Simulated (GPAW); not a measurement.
The O K edge of atom 2 in MgO (Periclase, Fm-3m), with 6 Mg at 2.11 Å (octahedral, site symmetry m-3m), was computed in 2 ways: full core hole (charged cell) and no core hole. Program and functional: GPAW, PBE, Gaussian full width 0.9 eV up to 4 eV, rising linearly to 3.5 eV at 25 eV; cells of 2 and 16 atoms (the run without a hole in the smaller).

Each run is counted from its own lowest empty level or Fermi level and scaled to a mean of 1 over its first 20 eV.

```tsv
E (eV)	run 1	run 2
-2.0	0.00	0.00
-1.0	0.00	0.00
0.0	0.01	0.00
1.0	0.10	0.06
2.0	0.30	0.24
3.0	1.03	0.55
4.0	2.32	0.89
5.0	2.65	1.31
6.0	2.32	1.54
7.0	3.40	3.62
8.0	1.11	3.35
9.0	0.28	1.00
10.0	0.23	0.33
11.0	0.32	0.42
12.0	0.81	0.95
13.0	1.14	1.29
14.0	1.02	1.16
15.0	0.70	0.84
16.0	0.48	0.64
17.0	0.45	0.61
18.0	0.48	0.56
19.0	0.47	0.41
20.0	0.54	0.34
21.0	0.78	0.46
22.0	1.15	0.79
23.0	1.43	1.23
24.0	1.43	1.49
25.0	1.15	1.38
26.0	0.78	1.01
27.0	0.51	0.69
28.0	0.41	0.54
29.0	0.41	0.51
```

The database entry behind the starting cell differs from later determinations by our own check (about 0.1 % long), so it need not match the best structure at ambient conditions.

Which run is which?

Run 1: full core hole (charged cell) (area from −2 to 6 eV 7.6, main maxima 4.7 eV (2.69), 6.9 eV (3.42), 13.1 eV (1.15) and 23.5 eV (1.47)). Run 2: no core hole (area from −2 to 6 eV 3.8, main maxima 7.4 eV (4.15) and 13.1 eV (1.30)). With each curve scaled to its own mean, the area from −2 to 6 eV with the hole is 7.6 against 3.8, and the centre of weight from −1 to 20 eV moves by -1.0 eV: the hole pulls the absorber's empty states down.

What the underlying runs cost (GPAW, PBE, MgO, cutoff 500 eV), all on 1 thread of Arm Neoverse V2, shared host:

| run | atoms | k-mesh | spectrum's k-mesh | empty bands | core hole | wall time |
| --- | --- | --- | --- | --- | --- | --- |
| SCF | 2 | 10×10×10 | – | – | – | 5.1 s |
| core-level spectrum | 2 | 10×10×10 | 9×9×9 | 15 | – | 17 s |
| core-level spectrum | 16 | 4×4×4 | 5×5×5 | 92 | FCH | 3.7 min |

[Banner, clock and machine lines of the logs are left out without a mark of their own.]

[Logs are printed without paths, hosts, clocks, repeated set-up lines and the standing remarks that a program may print on its own settings, such as how far it seeks lower states.]

[Hosts, paths, dates, database ids (printed as entryN), source tags and the programs' standing remarks are cut or masked in the printed files.]

[Lists of maxima count a maximum above −3 eV only where it reaches 4 % of the highest in the window and stands out from its surroundings by 2 % of it (1.5 % where it reaches 55 %); shoulders and weaker maxima are passed over, and of the rest the first, up to two pre-edge ones and the few strongest are named.]
